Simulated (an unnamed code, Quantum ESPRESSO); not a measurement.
Records of electronic-structure calculations.

```cif
data_lahg
_symmetry_space_group_name_H-M 'Pm-3m'
_symmetry_Int_Tables_number 221
_cell_length_a 3.8016
_cell_length_b 3.8016
_cell_length_c 3.8016
_cell_angle_alpha 90.000
_cell_angle_beta 90.000
_cell_angle_gamma 90.000
_cell_volume 54.94
loop_
_atom_site_label
_atom_site_type_symbol
_atom_site_symmetry_multiplicity
_atom_site_Wyckoff_symbol
_atom_site_fract_x
_atom_site_fract_y
_atom_site_fract_z
_atom_site_occupancy
La1 La 1 b 0.50000 0.50000 0.50000 1
Hg1 Hg 1 a 0.00000 0.00000 0.00000 1
_calc_subject 'LaHg (Pm-3m): zone-centre phonons'
_calc_method 'DFT LDA, scalar-relativistic, plane waves, JTH PAW pseudopotentials'
_calc_program 'Quantum ESPRESSO 7.5'
_calc_settings_of_one_run 'cutoff 40 Ry, 8×8×8 k-mesh, Marzari-Vanderbilt occupations, smearing width 0.02 Ry, response threshold 1.00e-18, q point (0, 0, 0)'
_calc_notes 'Spin-orbit coupling is left out, which can matter for the heavy elements here. In a metal the frequencies hang on the k mesh and the smearing, most of all near Kohn anomalies. The runs are without spin polarisation, although the cell has an odd electron count or an open d or f shell, so a magnetic state was not tested.'
_calc_space_group_after_relaxation 'Pm-3m'
_calc_volume_per_atom '27.5 Å³'
_calc_highest_optical_zone_centre_mode_no_lo_to_term '84.5 cm⁻¹'
_calc_imaginary_optical_modes_at_the_zone_centre_no_q_mesh_in_this_session 'none'
```

Wall times in the study that this comes from, which may hold more runs than are used here (LDA, LaHg, 2 atoms, cutoff 40 Ry), on shared hosts:

| program | run | k-mesh | hardware | runs | wall time |
| --- | --- | --- | --- | --- | --- |
| Quantum ESPRESSO's pw.x | SCF | 6×6×6 | 4 MPI ranks of Arm Neoverse N1 | 1 | 12 s |
| Quantum ESPRESSO's pw.x | cell relaxation | 8×8×8 | 4 MPI ranks of Arm Neoverse N1 | 1 | 2.6 min |
| Quantum ESPRESSO's pw.x | SCF | 8×8×8 | 4 MPI ranks of Arm Neoverse N1 | 1 | 21 s |
| Quantum ESPRESSO's ph.x | phonons by linear response | 8×8×8 | 4 MPI ranks of Arm Neoverse N1 | 1 | 3.6 min |
| Quantum ESPRESSO's dynmat.x | zone-centre modes, IR and Raman | 8×8×8 | 1 thread of Arm Neoverse N1 | 2 | 0.48 s each |
| Quantum ESPRESSO's dynmat.x | zone-centre modes, IR and Raman (altered settings) | 8×8×8 | 1 thread of Arm Neoverse N1 | 1 | 0.48 s |

Each time is that of one step. Some steps read the files of earlier runs, which need not all be listed here.

[Host names and launcher messages were left out of these logs when they were recorded.]

[Logs are printed without paths, hosts, clocks, repeated set-up lines and the standing remarks that a program may print on its own settings, such as how far it seeks lower states.]

[Hosts, paths, dates, database ids (printed as entryN), source tags and the programs' standing remarks are cut or masked in the printed files.]
